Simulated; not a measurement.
# V_Al in SrAl2S4 (Cccm): charge-transition levels and formation energies, part 2 of 2

Aim: at which Fermi levels does V_Al in SrAl2S4 (Cccm) change its charge? The model is a cell of 56 host atoms with 1 Al taken out.

Place-levels on PBEsol runs: charge-transition levels and formation energies with image-charge correction and potential alignment at the atomic sites.

So far. Step 3 (place-levels, PBEsol): Under PBEsol the gap is 3.80 eV, (+1/0) 0.77, (0/−1) 1.59, (−1/−2) 1.31, (−2/−3) 1.86 eV; the steps are inverted, so the lowest state changes at (0/−2) 1.45 eV.

## (3) place-levels, PBEsol (continued)

Chemical potentials of the elements' reference phases, run alike. Formation energy by charge state (elemental references; gap 3.80 eV):

| charge | at valence top (eV) | at conduction bottom (eV) | correction included (eV) |
| --- | --- | --- | --- |
| +1 | 4.97 | 8.77 | 0.10 |
| 0 | 5.74 | 5.74 | 0.00 |
| −1 | 7.33 | 3.53 | 0.38 |
| −2 | 8.64 | 1.04 | 1.14 |
| −3 | 10.50 | -0.90 | 2.35 |

Fermi level (eV), lowest formation energy (eV) and a bar from the least value:
```
     0.00       4.97 ###########################
     0.35       5.32 ############################
     0.69       5.66 ##############################
     1.04       5.74 ##############################
     1.38       5.74 ##############################
     1.73       5.19 ############################
     2.07       4.28 #######################
     2.42       3.24 ###################
     2.76       2.21 ##############
     3.11       1.17 #########
     3.45       0.14 #####
     3.80      -0.90
```

## (4) Effect of the sampling

The relaxations' own energies give the levels at their sampling, for comparison.

The input, levels.relax_mesh.yaml:

```yaml
host:
  run: host.relax.run
  levels_from: { run: edges.relax.run }
states: [qm3.relax.run, qm2_M1.relax.run, qm1.relax.run, qm1_M2.relax.run, q0_M1.relax.run, q0_M3.relax.run, qp1.relax.run, qp1_M2.relax.run]
chemical_potentials:
  Al:
    energy: -524.553864
    dataset: <sha256 of the dataset>
```

Started as:

```sh
dft place-levels levels.relax_mesh.yaml -- --threads 8 --pin off --max-ram 22609MiB
```

Numbers of over 12 decimals in the logs are rounded to 6 here.

The program printed:

```text
(+1/0) 0.768 eV above the valence edge, 3.032 eV under the conduction edge
[...]
(-2/-3) 1.869 eV above the valence edge, 1.931 eV under the conduction edge
[...]
formation energy of charge +1: +4.956 eV with the Fermi level at the valence edge
formation energy of charge 0: +5.724 eV with the Fermi level at the valence edge
formation energy of charge -1: +7.324 eV with the Fermi level at the valence edge
formation energy of charge -2: +8.639 eV with the Fermi level at the valence edge
formation energy of charge -3: +10.508 eV with the Fermi level at the valence edge
  edges by pbesol of host.levels_from (edges.relax.run), its mesh sampled to repeats of 31.24 Å (the valence edge +0.116 eV and the conduction edge -0.173 eV from those of the host's own run), gap 3.800 eV; the host is sampled to repeats of 11.94 Å
[... the lines on each state left out ...]
```

Elapsed: 0.26 s, on 8 threads of Arm Neoverse V2, shared host.

Levels between neighbouring charges, in eV above the valence top:

|  | gap (eV) | (+1/0) | (0/−1) | (−1/−2) | (−2/−3) |
| --- | --- | --- | --- | --- | --- |
| one point at (¼, ¼, ¼) | 3.80 | 0.77 | 1.60 | 1.31 | 1.87 |
| a 2×2×2 shifted mesh | 3.80 | 0.77 | 1.59 | 1.31 | 1.86 |

Going from one point at (¼, ¼, ¼) to a 2×2×2 shifted mesh moves the levels that carry no band-filling term by up to 0.01 eV and formation energies against the elements by up to 0.01 eV.

## (5) Placing the levels, LDA

LDA on the same structure is run to see how far the result rests on the functional, though not on the errors that semilocal functionals share; the sampling changes too, to one point at (¼, ¼, ¼), so differences hold both changes.

The input, qm3.lda/input.yaml:

```yaml
crystal:
  checkpoint: "../qm3.relax.run"
  host: checkpoint
total_charge: -3
basis:
  ecutwfc: 420
  xc_grid: 2
hamiltonian:
  xc: lda
kpoints:
  mp_grid: { grid: [1, 1, 1], shift: [0.25, 0.25, 0.25] }
scf:
  occupations: { method: fermi_dirac, width: 0.01 }
  max_iter: 100
output:
  forces: true
  eigenvalues: true
  charged_corrections:
    epsilon: [5.15, 4.65, 4.64]
    static_epsilon: [9.32, 8.46, 7.92]
    defect_position: [0.619155, 0.380845, 0.62021]
  eigenstates: { localisation: true }
  populations: true
  band_densities: [{ bands: [v1, v1] }, { bands: [c1, c1] }]
  write_density: true
  write_potential: true
  volumetric_format: npy
checkpoint:
  write: "../qm3.lda.run"
  compress: false
  write_wavefunctions: false
  write_every: 100000
```

Elapsed: 17 s, on 8 threads; peak memory 1.7 GiB; 93 s of CPU time.

The input, levels.lda.yaml:

```yaml
host:
  run: host.lda.run
  levels_from: { run: edges.lda.run }
states: [qm3.lda.run, qm2_M1.lda.run, qm1.lda.run, qm1_M2.lda.run, q0_M1.lda.run, q0_M3.lda.run, qp1.lda.run, qp1_M2.lda.run]
geometry_from:
  qm3.lda.run: qm3.relax.run
  qm2_M1.lda.run: qm2_M1.relax.run
  qm1.lda.run: qm1.relax.run
  qm1_M2.lda.run: qm1_M2.relax.run
  q0_M1.lda.run: q0_M1.relax.run
  q0_M3.lda.run: q0_M3.relax.run
  qp1.lda.run: qp1.relax.run
  qp1_M2.lda.run: qp1_M2.relax.run
  host.lda.run: host.relax.run
chemical_potentials:
  Al:
    energy: -512.883432
    dataset: <sha256 of the dataset>
```

Started as:

```sh
dft place-levels levels.lda.yaml -- --threads 8 --pin off --max-ram 22609MiB
```

The program printed:

```text
(+1/0) 0.781 eV above the valence edge, 2.891 eV under the conduction edge
[...]
(-2/-3) 1.821 eV above the valence edge, 1.850 eV under the conduction edge
[...]
formation energy of charge +1: +5.158 eV with the Fermi level at the valence edge
formation energy of charge 0: +5.939 eV with the Fermi level at the valence edge
formation energy of charge -1: +7.541 eV with the Fermi level at the valence edge
formation energy of charge -2: +8.821 eV with the Fermi level at the valence edge
formation energy of charge -3: +10.642 eV with the Fermi level at the valence edge
  edges by lda of host.levels_from (edges.lda.run), its mesh sampled to repeats of 31.24 Å (the valence edge +0.118 eV and the conduction edge -0.170 eV from those of the host's own run), gap 3.672 eV; the host is sampled to repeats of 11.94 Å
[... the lines on each state left out ...]
```

Elapsed: 0.64 s, on 8 threads.

Under LDA the gap is 3.67 eV, (+1/0) 0.78, (0/−1) 1.60, (−1/−2) 1.28, (−2/−3) 1.82 eV; the steps are inverted, so the lowest state changes at (0/−2) 1.44 eV.

## (6) The ladder

Levels between neighbouring charges, in eV above each run's own valence top:

|  | gap (eV) | (+1/0) | (0/−1) | (−1/−2) | (−2/−3) | CPU time a state at this stage (restarts are quicker than cold starts) |
| --- | --- | --- | --- | --- | --- | --- |
| PBEsol, 2×2×2 shifted mesh | 3.80 | 0.77 | 1.59 | 1.31 | 1.86 | 10 min |
| LDA on PBEsol structures, (¼, ¼, ¼) | 3.67 | 0.78 | 1.60 | 1.28 | 1.82 | 3.1 min |

## (7) Summary of results

```json
{
 "gap of the host": "3.80 eV (PBEsol)",
 "level (plus 1/0)": "0.77 eV above the valence top",
 "level (0/minus 1)": "1.59 eV above the valence top, not a change between lowest states",
 "level (minus 1/minus 2)": "1.31 eV above the valence top, not a change between lowest states",
 "level (minus 2/minus 3)": "1.86 eV above the valence top",
 "level (0/minus 2)": "1.45 eV above the valence top",
 "lowest of the charges placed, just above the valence top (0.02 eV)": "+1",
 "lowest of the charges placed, just below the conduction bottom (0.02 eV)": "−3",
 "lowest formation energy at mid-gap of the charges run, elemental references": "4.80 eV"
}
```

**Reading.** Of the charges placed (−3, −2, −1, 0 and +1), the lowest changes at 0.77 eV (+1/0), 1.45 eV (0/−2) and 1.86 eV (−2/−3) above the valence top, in a gap of 3.80 eV. (0/−2) passes over charge −1, which lies 0.14 eV above the two there; a lower structure or spin state of it, if missed, would change that. Charges above +1 and below −3 were not placed, so these runs say nothing of levels that involve them. States placed: +1 at 0 μB and 2 μB; 0 at 1 μB and 3 μB; −1 at 2 μB and 0 μB; −2 at 1 μB; −3 at 0 μB. Other spin states or structures, where not listed, weren't placed. Corrections reach 2.4 eV, so the cell is small for these charges and their levels are rough. Going from one point at (¼, ¼, ¼) to a 2×2×2 shifted mesh moves the levels that carry no band-filling term by up to 0.01 eV and formation energies against the elements by up to 0.01 eV. Limits: PBEsol makes the gap too small and tends to spread out bound carriers.

[Logs are printed without paths, hosts, clocks, repeated set-up lines and the standing remarks that a program may print on its own settings, such as how far it seeks lower states.]

[Hosts, paths, dates, database ids (printed as entryN), source tags and the programs' standing remarks are cut or masked in the printed files.]

[Where a table of states has a column of steps, it counts the stored structures, which are thinned; the runs took as many ionic steps or more.]

[A defect's name tells the site on which it was built; relaxed atoms can leave that site.]

[For some hosts the program warned that the k-mesh of the response run may be too coarse for force constants and the static dielectric constant; such warnings are not shown here.]
